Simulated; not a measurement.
**One crystal, many levels of theory: ZnGeN2 (Pna2_1)**

Aim: the gap of ZnGeN2 (Pna2_1) at several levels of theory on one structure, with the time that each takes.

Method: density functionals, hybrids and G0W0, plane waves, PAW.

## (1) Set-up

The structure is orthorhombic, space group Pna2_1 (No. 33). The conventional cell has a = 5.454 Å, b = 6.441 Å, c = 5.194 Å, α = 90.00°, β = 90.00°, γ = 90.00°. Nearest to Zn lie 4 N at 2.03 to 2.05 Å. Ge has 4 N at 1.86 to 1.87 Å nearest. N has 2 Ge at 1.86 to 1.87 Å and 2 Zn at 2.03 to 2.04 Å nearest. Nearest to N lie 2 Ge at 1.87 Å and 2 Zn at 2.04 to 2.05 Å. Farther neighbours and most contacts between anions are not listed.

Structure file:

```cif
data_structure
_symmetry_space_group_name_H-M 'Pna2_1'
_symmetry_Int_Tables_number 33
_cell_length_a 5.4540
_cell_length_b 6.4410
_cell_length_c 5.1940
_cell_angle_alpha 90.000
_cell_angle_beta 90.000
_cell_angle_gamma 90.000
_cell_volume 182.46
loop_
_atom_site_label
_atom_site_type_symbol
_atom_site_symmetry_multiplicity
_atom_site_Wyckoff_symbol
_atom_site_fract_x
_atom_site_fract_y
_atom_site_fract_z
_atom_site_occupancy
Zn1 Zn 4 a 0.08435 0.62488 0.99947 1
Ge1 Ge 4 a 0.07710 0.12543 0.99979 1
N1 N 4 a 0.06674 0.11095 0.35974 1
N2 N 4 a 0.09677 0.63938 0.39100 1
```

Geometry: measured cell, ions relaxed with LDA. The runs that relaxed it are not among those shown.

The logs state that the PAW files were generated under PBE.

## (2) LDA on the 4×4×4 mesh

Levels along a band path and on the mesh show where this functional puts the band edges.

This step: DFT, LDA, plane waves, PAW; PAW set soft_1.

input.yaml

```yaml
crystal:
  lattice:
    - [5.454, 0.0, 0.0]
    - [0.0, 6.441, 0.0]
    - [0.0, 0.0, 5.194]
  atoms:
    - { symbol: Zn, position: [0.0843486068, 0.6248769667, -0.0005275035] }
    - { symbol: Zn, position: [0.9156513932, 0.3751230333, 0.4994724965] }
    - { symbol: Zn, position: [0.4156513932, 0.1248769667, 0.4994724965] }
    - { symbol: Zn, position: [0.5843486068, 0.8751230333, -0.0005275035] }
    - { symbol: Ge, position: [0.0770975227, 0.1254331051, -0.0002109322] }
    - { symbol: Ge, position: [0.9229024773, 0.8745668949, 0.4997890678] }
    - { symbol: Ge, position: [0.4229024773, 0.6254331051, 0.4997890678] }
    - { symbol: Ge, position: [0.5770975227, 0.3745668949, -0.0002109322] }
    - { symbol: "N", position: [0.0667369332, 0.1109544762, 0.3597355491] }
    - { symbol: "N", position: [0.9332630668, 0.8890455238, 0.8597355491] }
    - { symbol: "N", position: [0.4332630668, 0.6109544762, 0.8597355491] }
    - { symbol: "N", position: [0.5667369332, 0.3890455238, 0.3597355491] }
    - { symbol: "N", position: [0.0967660613, 0.6393794508, 0.3910028866] }
    - { symbol: "N", position: [0.9032339387, 0.3606205492, 0.8910028866] }
    - { symbol: "N", position: [0.4032339387, 0.1393794508, 0.8910028866] }
    - { symbol: "N", position: [0.5967660613, 0.8606205492, 0.3910028866] }
kpoints:
  mp_grid: { grid: [4, 4, 4] }
  band_path:
    path:
      - [[0.0, 0.0, 0.0], [0.5, 0.0, 0.0], [0.5, 0.5, 0.0], [0.0, 0.5, 0.0], [0.0, 0.0, 0.0], [0.0, 0.0, 0.5], [0.5, 0.0, 0.5], [0.5, 0.5, 0.5], [0.0, 0.5, 0.5], [0.0, 0.0, 0.5]]
      - [[0.5, 0.0, 0.0], [0.5, 0.0, 0.5]]
      - [[0.0, 0.5, 0.0], [0.0, 0.5, 0.5]]
      - [[0.5, 0.5, 0.0], [0.5, 0.5, 0.5]]
    npoints: 10
hamiltonian:
  xc: lda
  pseudopotentials: { kind: paw, paw: { folder: soft_1 }, xc_functional: pbe }
scf:
  occupations: { method: fermi_dirac, width: 0.02 }
  n_extra_bands: 9
output:
  eigenvalues: true
  write_density: true
  write_potential: true
  elf: true
  volumetric_format: npy
```

Launch:

```
dft run input.yaml --threads 3 --pin off --max-ram 92160MiB --backend cuda --events-out ev --progress --plain --runs-dir out --devices 1 --max-vram 13GiB
```

Numbers of over 12 decimals in the logs are rounded to 6 here.

The log of the run:

```text
scf.n_extra_bands = 9 over 72 filled bands (N_el = 144.0): the run solves 81 bands
GPUs: using 1 of 1 available (devices: 1).
Engine: dft, x86_64-unknown-linux-gnu
Pseudopotentials: kind: paw
Pseudopotential: Zn, paw, valence charge 12, recommended cutoff 420 eV (normal), soft_1/Zn.paw
Pseudopotential: Ge, paw, valence charge 14, recommended cutoff 420 eV (normal), soft_1/Ge.paw
Pseudopotential: N, paw, valence charge 5, recommended cutoff 420 eV (normal), soft_1/N.paw
Functional definition: SPW92
  exchange = slater_x
  correlation = pw_c
device memory: the entry about to start is reckoned to put 5.6 GiB on a device that reports 31.5 GiB free (of which the cap on the GPU budget leaves the run 13.0 GiB)
GPU FFT provider: cuFFT
GPU libraries: cuBLAS 13.8.2, cuFFT 12.4.0, cuSOLVER 12.3.4
Crystal: 16 atoms, lattice volume = 182.461 Å³
Basis set: ecut = 420 eV, 3603 PW (Γ)
Bands: 81, of which v1, the nominal top of the filled ones, is band 72 counted from 1 (71 counted from 0)
Symmetry: 4 space group operations
Space group: Pna21 (ITA 33), of the structure as read, at distance tolerance 5.7e-5 Å
k-points: 27 of 64 (time reversal used)
Non-local potential: Zn, projectors of the file, l = 0: 2, l = 1: 2, l = 2: 3, l = 3: 1
Non-local potential: Ge, projectors of the file, l = 0: 2, l = 1: 2, l = 2: 3, l = 3: 1
Non-local potential: N, projectors of the file, l = 0: 2, l = 1: 2, l = 2: 1
PAW form: soft (Blöchl's): semilocal exchange-correlation on the pseudo side does not see the compensation charge
PAW frozen core: Zn, regenerated for the run's functional, and the local potential with it (the file was generated under x = pbe(κ = 0.804, μ = 0.219515), c = pbe(β = 0.066725))
PAW frozen core: Ge, regenerated for the run's functional, and the local potential with it (the file was generated under x = pbe(κ = 0.804, μ = 0.219515), c = pbe(β = 0.066725))
PAW frozen core: N, regenerated for the run's functional, and the local potential with it (the file was generated under x = pbe(κ = 0.804, μ = 0.219515), c = pbe(β = 0.066725))
PAW one-centre angular grid: Zn, 590 points (default); XC on 64 Gauss nodes
PAW one-centre angular grid: Ge, 590 points (default); XC on 64 Gauss nodes
PAW one-centre angular grid: N, 110 points (default); XC on 64 Gauss nodes
Initial density: superposition of atomic densities (chi_scale 0.1, normalization cell, long waves kept (reshape's long-wave potential 0.03 eV rms))
Initial wavefunctions: pseudopotential atomic-orbital guess
GPU buffer pool allocated for 64800 grid points (all kernels)
GPU transforms: local potential and band sums: pruned to the plane-wave sphere, on 40×45×36
Functional: x = slater, c = lda
SCF iter   1: F=—  HF=-32848.920005 eV  |F-HF|=—  |Δ(HF+E_count)|=         —  Δρ=9.71e-2  dr2=1.64e1  ethr=3.10e-3  ⟨swp⟩=6.4  Hψ=9074  notcnv=0
preconditioner: auto → Resta (q_TF=auto, 2.623 Å⁻¹)  ε∞=5.0  [insulator: Δε(μ)=2.630 eV  Ē_g=16.478 eV  σ=0.020 eV  W_gap=1.00  n_scr=60 (ndim 8)  ℏωp=33.0 eV  f_vac=0.000  D(μ)=0.00/eV (n_scr^D=0)  ε∞_Penn≈5.0]
SCF iter   2: F=—  HF=-32844.524609 eV  |F-HF|=—  |Δ(HF+E_count)|=    4.40e0  Δρ=3.59e-2  dr2=1.46e0  ethr=3.10e-3  ⟨swp⟩=3.0  Hψ=4324  notcnv=0  defer=61
SCF iter   3: F=—  HF=-32844.140195 eV  |F-HF|=—  |Δ(HF+E_count)|=   3.84e-1  Δρ=1.83e-2  dr2=4.42e-1  ethr=1.01e-3  ⟨swp⟩=2.0  Hψ=3694  notcnv=0  defer=61
SCF iter   4: F=—  HF=-32844.069818 eV  |F-HF|=—  |Δ(HF+E_count)|=   7.04e-2  Δρ=1.09e-2  dr2=1.12e-1  ethr=3.07e-4  ⟨swp⟩=3.0  Hψ=3560  notcnv=0  defer=61
SCF iter   5: F=—  HF=-32844.036420 eV  |F-HF|=—  |Δ(HF+E_count)|=   3.34e-2  Δρ=2.54e-3  dr2=7.77e-3  ethr=7.80e-5  ⟨swp⟩=2.1  Hψ=3893  notcnv=0  defer=59
SCF iter   6: F=—  HF=-32844.037474 eV  |F-HF|=—  |Δ(HF+E_count)|=   1.05e-3  Δρ=7.57e-4  dr2=6.09e-4  ethr=5.40e-6  ⟨swp⟩=2.0  Hψ=4256  notcnv=0  defer=59
SCF iter   7: F=—  HF=-32844.036928 eV  |F-HF|=—  |Δ(HF+E_count)|=   5.46e-4  Δρ=2.94e-4  dr2=9.74e-5  ethr=4.23e-7  ⟨swp⟩=2.0  Hψ=4072  notcnv=0  defer=59
SCF iter   8: F=—  HF=-32844.037009 eV  |F-HF|=—  |Δ(HF+E_count)|=   8.14e-5  Δρ=8.36e-5  dr2=9.79e-6  ethr=6.76e-8  ⟨swp⟩=2.0  Hψ=3815  notcnv=0  defer=59
SCF iter   9: F=—  HF=-32844.037009 eV  |F-HF|=—  |Δ(HF+E_count)|=   2.87e-7  Δρ=2.29e-5  dr2=5.16e-7  ethr=6.80e-9  ⟨swp⟩=2.0  Hψ=3254  notcnv=0  defer=59
SCF iter  10: F=—  HF=-32844.037009 eV  |F-HF|=—  |Δ(HF+E_count)|=   2.12e-7  Δρ=9.64e-6  dr2=1.73e-7  ethr=6.94e-11  ⟨swp⟩=11.0  Hψ=7293  notcnv=0
SCF iter  11: F=-32844.037009 eV  HF=-32844.037009 eV  |F-HF|=1.79e-8  |Δ(HF+E_count)|=   3.24e-8  Δρ=3.74e-6  dr2=2.60e-8  ethr=6.94e-11  ⟨swp⟩=3.0  Hψ=4801  notcnv=0
SCF 1 converged in 11 iterations: F = -32844.037009 eV  dr2 = 2.60e-8
[...]
device memory: the entry about to start is reckoned to put 4.7 GiB on a device that reports 25.7 GiB free (of which the cap on the GPU budget leaves the run 13.0 GiB)
NSCF: frozen V_eff on 124 k-points
SCF converged after 11 iterations
Free energy (F): -32844.037009 eV
Harris-Foulkes:  -32844.037009 eV  (|F-HF|=1.79e-8)
Internal energy: -32844.037009 eV  (E = F + TS)
E sigma→0 (E₀):  -32844.037009 eV
Fermi energy:    10.254190 eV
--- Per-component energies (eV) ---
  E_band       = -220.251026
  E_kinetic    = 1990.437432
  E_local      = -16624.273608  (includes V_loc(G=0)·N_el)
  E_nonlocal   = 4491.625014
  E_hartree    = 7034.983889
  E_xc         = -1062.738506
  E_vxc        = -1063.733241  (∫ρ·V_xc dr)
  E_paw        = -16015.334707  (= ΣΔE_a)
  E_vpaw       = -3084.281183  (= ΣTr[D̂ρ^β])
  E_aug_tail   = 0.005716  (compensation charges beyond the density's cutoff)
  E_ewald      = -12673.244471
  E_core_change = 14.502232  (= ΣΔE_core)
  E_smearing   = -0.000000  (= −TS)
  E_closure    = -0.000000  (closes the sum)
  Σ components = -32844.037009   (vs F -32844.037009, Δ=0.00e0)
--- Band table (eV; the first three rows and the last of 27) ---
  k-point 0: bands = [... 68 lower, 8.8104, 9.2400, 9.2648, 9.3348, 11.1726, 13.4376, 14.2075, 14.4778, ... 5 higher]
  k-point 1: bands = [... 68 lower, 8.7909, 8.8226, 9.1211, 9.2110, 12.2863, 13.3613, 13.4595, 14.1900, ... 5 higher]
  k-point 2: bands = [... 68 lower, 8.8832, 8.8832, 8.9618, 8.9618, 13.2543, 13.2543, 13.5624, 13.5624, ... 5 higher]
  k-point 26: bands = [... 68 lower, 8.3364, 8.3364, 8.4954, 8.4954, 14.0925, 14.0925, 14.3600, 14.3600, ... 5 higher]
```

Wall time 19 s (1 × NVIDIA H100 80GB HBM3 (shared by 6 runs) with 3 threads of AMD EPYC 7R13 (Zen 3), shared host); peak memory 1.1 GiB; 39 s of CPU time.

Reading the cycles: dr2 is the Hartree energy of the density residual (eV), the measure of convergence; HF is the Harris–Foulkes estimate of the energy, which meets the free energy F at convergence.

This step gave:

```
filled bands         : 72
gap                  : 1.838 eV
valence top at       : Γ
conduction bottom at : Γ
least direct gap     : 1.838 eV
```

Over mesh and path the gap is 1.838 eV, direct, at k = Γ.

## (3) LDA+SOC on the 4×4×4 mesh

This run has two-component orbitals with spin-orbit coupling.

This step: DFT, LDA with spin-orbit coupling, plane waves, PAW; PAW set soft_1.

Edit input.yaml of step 2 so:

```diff
@@ -26,18 +26,21 @@
     path:
-      - [[0.0, 0.0, 0.0], [0.5, 0.0, 0.0], [0.5, 0.5, 0.0], [0.0, 0.5, 0.0], [0.0, 0.0, 0.0], [0.0, 0.0, 0.5], [0.5, 0.0, 0.5], [0.5, 0.5, 0.5], [0.0, 0.5, 0.5], [0.0, 0.0, 0.5]]
-      - [[0.5, 0.0, 0.0], [0.5, 0.0, 0.5]]
-      - [[0.0, 0.5, 0.0], [0.0, 0.5, 0.5]]
-      - [[0.5, 0.5, 0.0], [0.5, 0.5, 0.5]]
-    npoints: 10
+      - [0.0, 0.0, 0.0]
+      - [0.5, 0.0, 0.0]
+      - [0.5, 0.5, 0.0]
+      - [0.0, 0.5, 0.0]
+      - [0.0, 0.0, 0.5]
+      - [0.5, 0.0, 0.5]
+      - [0.5, 0.5, 0.5]
+      - [0.0, 0.5, 0.5]
+    npoints: 1
 hamiltonian:
   xc: lda
-  pseudopotentials: { kind: paw, paw: { folder: soft_1 }, xc_functional: pbe }
+  pseudopotentials: { kind: paw_fr, paw: { folder: soft_1 }, xc_functional: pbe }
 scf:
-  occupations: { method: fermi_dirac, width: 0.02 }
-  n_extra_bands: 9
+  occupations: { method: fixed }
+  n_extra_bands: 18
+magnetization:
+  noncollinear: true
+  spin_orbit: true
 output:
   eigenvalues: true
-  write_density: true
-  write_potential: true
-  elf: true
-  volumetric_format: npy
```

The log of the run:

```text
[...]
GPUs: using 1 of 1 available (devices: 1).
[...]
non-collinear run that drives no moment, with spin-orbit: no starting moment large enough to seed its density (crystal.atoms[].spin), no starting occupations that ask for one, no magnetisation constraint and no magnetic field, so the semilocal B_xc is pinned to zero
[...]
GPU FFT provider: cuFFT
GPU libraries: cuBLAS 13.8.2, cuFFT 12.4.0, cuSOLVER 12.3.4
Crystal: 16 atoms, lattice volume = 182.461 Å³
Basis set: ecut = 420 eV, 3603 PW (Γ)
Bands: 162, of which v1, the nominal top of the filled ones, is band 144 counted from 1 (143 counted from 0)
Symmetry: 4 space group operations + 4 with time reversal
[...]
k-points: 27 of 64 (time reversal used)
Projection manifold: j_resolved (fully-relativistic pseudo-atomic orbitals)
[...]
GPU buffer pool allocated for 64800 grid points (all kernels)
[...]
site 7: m = (+0.0000, +0.0000, +0.0000) μB, |m| = 0.0000 μB  (R = 0.77 Å)
[...]
site 12: m = (+0.0000, +0.0000, +0.0000) μB, |m| = 0.0000 μB  (R = 0.77 Å)
  site 13: m = (+0.0000, +0.0000, +0.0000) μB, |m| = 0.0000 μB  (R = 0.77 Å)
  site 14: m = (+0.0000, +0.0000, +0.0000) μB, |m| = 0.0000 μB  (R = 0.77 Å)
  site 15: m = (+0.0000, +0.0000, +0.0000) μB, |m| = 0.0000 μB  (R = 0.77 Å)
Free energy (F): -32844.645215 eV
[...]
Internal energy: -32844.645215 eV  (E = F + TS)
E sigma→0 (E₀):  -32844.645215 eV
Fermi energy:    9.335174 eV
[...]
--- Band table (eV; the first three rows and the last of 27) ---
  k-point 0: bands = [... 140 lower, 9.2649, 9.2649, 9.3352, 9.3352, 11.1726, 11.1726, 13.4373, 13.4373, ... 14 higher]
  k-point 1: bands = [... 140 lower, 9.1212, 9.1212, 9.2113, 9.2113, 12.2859, 12.2859, 13.3607, 13.3607, ... 14 higher]
  k-point 2: bands = [... 140 lower, 8.9621, 8.9621, 8.9621, 8.9621, 13.2536, 13.2536, 13.2536, 13.2536, ... 14 higher]
  k-point 26: bands = [... 140 lower, 8.4961, 8.4961, 8.4961, 8.4961, 14.0914, 14.0914, 14.0914, 14.0914, ... 14 higher]
[key lines of the parts left out:]
SCF converged after 10 iterations
Magnetization: |M| = 0.0000 μB,  M = (+0.0000, +0.0000, +0.0000) μB
```

Run time: 19 s. Hardware: 1 × NVIDIA H100 80GB HBM3 (shared by 6 runs) with 3 threads; peak memory 1.2 GiB; 38 s of CPU time.

This step gave:

```yaml
gap: 1.837 eV
valence_top_at: Γ
conduction_bottom_at: Γ
least_direct_gap: 1.837 eV
```

Over mesh and listed points the gap is 1.837 eV, direct, at k = Γ. LDA+SOC against LDA: 1.837 − 1.838 = −0.001 eV, with the same mesh, set of files (read in its fully relativistic form for the spin-orbit run) and cutoff, and both edges at the same k points. The spin-orbit run sees mesh and listed points alone, so its gap is an upper bound: the coupling can move an edge off these points, the more so as this crystal has no centre of inversion, and the change over the zone, its sign included where it is small, is not known.

## (4) r2SCAN on the 4×4×4 mesh

r2SCAN is a meta-GGA: it depends on the kinetic-energy density as well as on the density and its gradient.

This step: DFT, r2SCAN, plane waves, PAW; PAW set soft_1.

Edit input.yaml of step 3 so:

```diff
@@ -36,10 +36,7 @@
 hamiltonian:
-  xc: lda
-  pseudopotentials: { kind: paw_fr, paw: { folder: soft_1 }, xc_functional: pbe }
+  xc: r2scan
+  pseudopotentials: { kind: paw, paw: { folder: soft_1 } }
 scf:
   occupations: { method: fixed }
-  n_extra_bands: 18
-magnetization:
-  noncollinear: true
-  spin_orbit: true
+  n_extra_bands: 9
 output:
```

The log of the run:

```text
[...]
GPUs: using 1 of 1 available (devices: 1).
[...]
GPU FFT provider: cuFFT
GPU libraries: cuBLAS 13.8.2, cuFFT 12.4.0, cuSOLVER 12.3.4
Crystal: 16 atoms, lattice volume = 182.461 Å³
Basis set: ecut = 500 eV, 4627 PW (Γ), exchange–correlation on 160×192×160 points (64 copies of the dense FFT grid, shifted against one another)
[...]
--- Band table (eV; the first three rows and the last of 27) ---
  k-point 0: bands = [... 68 lower, 8.8879, 9.3487, 9.3746, 9.4384, 11.6556, 14.1562, 14.9326, 15.1983, ... 5 higher]
  k-point 1: bands = [... 68 lower, 8.8750, 8.9150, 9.2276, 9.3116, 12.8075, 14.0198, 14.1616, 14.8974, ... 5 higher]
  k-point 2: bands = [... 68 lower, 8.9807, 8.9807, 9.0542, 9.0542, 13.8947, 13.8947, 14.2298, 14.2298, ... 5 higher]
  k-point 26: bands = [... 68 lower, 8.4338, 8.4338, 8.5974, 8.5974, 14.7778, 14.7778, 15.0543, 15.0543, ... 5 higher]
[key lines of the parts left out:]
SCF converged after 11 iterations
Free energy (F): -33598.215819 eV
Fermi energy:    9.438427 eV
```

Run time: 17 s. Hardware: 1 × NVIDIA H100 80GB HBM3 (shared by 6 runs) with 3 threads; peak memory 1.2 GiB.

Numbers from this step:

```
gap                  : 2.217 eV
valence top at       : Γ
conduction bottom at : Γ
least direct gap     : 2.217 eV
```

Over mesh and listed points the gap is 2.217 eV, direct, at k = Γ. r2SCAN against LDA: 2.217 − 1.838 = +0.379 eV. The runs also differ in plane-wave cutoff (420 eV and 500 eV), so how much of this comes from the functional alone is not known.

## (5) HSE06 on the 4×2×4 mesh

HSE06 mixes in a quarter of exact exchange at short range.

This step: DFT, HSE06, plane waves, PAW; PAW set soft_1.

Edit input.yaml of step 4 so:

```diff
@@ -23,3 +23,3 @@
 kpoints:
-  mp_grid: { grid: [4, 4, 4] }
+  mp_grid: { grid: [4, 2, 4] }
   band_path:
@@ -36,3 +36,3 @@
 hamiltonian:
-  xc: r2scan
+  xc: hse06
   pseudopotentials: { kind: paw, paw: { folder: soft_1 } }
```

The log of the run:

```text
[...]
GPUs: using 1 of 1 available (devices: 1).
[...]
davidson cushion auto → on  (no smearing: the cushion is to keep the highest requested band from converging to the state above it; pin scf.eigensolver.cushion to override)
[...]
GPU FFT provider: cuFFT
GPU libraries: cuBLAS 13.8.2, cuFFT 12.4.0, cuSOLVER 12.3.4
Crystal: 16 atoms, lattice volume = 182.461 Å³
Basis set: ecut = 420 eV, 3603 PW (Γ)
[...]
Fermi energy:    8.819644 eV
[...]
--- Band table (eV; the first three rows and the last of 18) ---
  k-point 0: bands = [... 68 lower, 8.1683, 8.7340, 8.7469, 8.8196, 11.9920, 14.5337, 15.1917, 15.5928, ... 5 higher]
  k-point 1: bands = [... 68 lower, 8.1775, 8.2243, 8.5869, 8.6818, 13.1368, 14.2922, 14.5436, 15.1671, ... 5 higher]
  k-point 2: bands = [... 68 lower, 8.3050, 8.3050, 8.3954, 8.3954, 14.2783, 14.2783, 14.4978, 14.4978, ... 5 higher]
  k-point 17: bands = [... 68 lower, 7.7563, 7.7563, 7.8931, 7.8931, 15.1038, 15.1038, 15.3708, 15.3708, ... 5 higher]
[key lines of the parts left out:]
Free energy (F): -33534.035061 eV
```

Run time: 86 s. Hardware: 1 × NVIDIA H100 80GB HBM3 (shared by 6 runs) with 3 threads; peak memory 1.9 GiB.

Numbers from this step:

```yaml
gap: 3.172 eV
valence_top_at: Γ
conduction_bottom_at: Γ
least_direct_gap: 3.172 eV
exact_exchange_fraction: 0.25
```

Over mesh and listed points the gap is 3.172 eV, direct, at k = Γ. HSE06 against LDA: 3.172 − 1.838 = +1.334 eV. The runs also differ in mesh (4×4×4 and 4×2×4), so how much of this comes from the functional alone is not known.

(Part 1 of 2 ends here.)

[Paths, hosts, dates, memory and timing lines, banners, echoed tables and standing remarks are left out of the program output.]

[Logs are printed without paths, hosts, clocks, repeated set-up lines and the standing remarks that a program may print on its own settings, such as how far it seeks lower states.]

[Runs of the session that timed out or met a known fault of the program may be left out.]

[Cells called generated may have been cut or substituted from an entry of the Crystallography Open Database or the Materials Project.]

[Hosts, paths, dates, database ids (printed as entryN), source tags and the programs' standing remarks are cut or masked in the printed files.]

[Where an RPA ε∞ is given, it is that of the G0W0 mesh and is not shown converged in it. Names of k-points follow the symmetry that the program found, which can be lower than the space group named. Band edges on a path are those of the sampled points; other points can move an edge, and change direct to indirect where valleys lie close.]

[Hybrid gaps are those of their k-mesh and are not shown converged in it.]
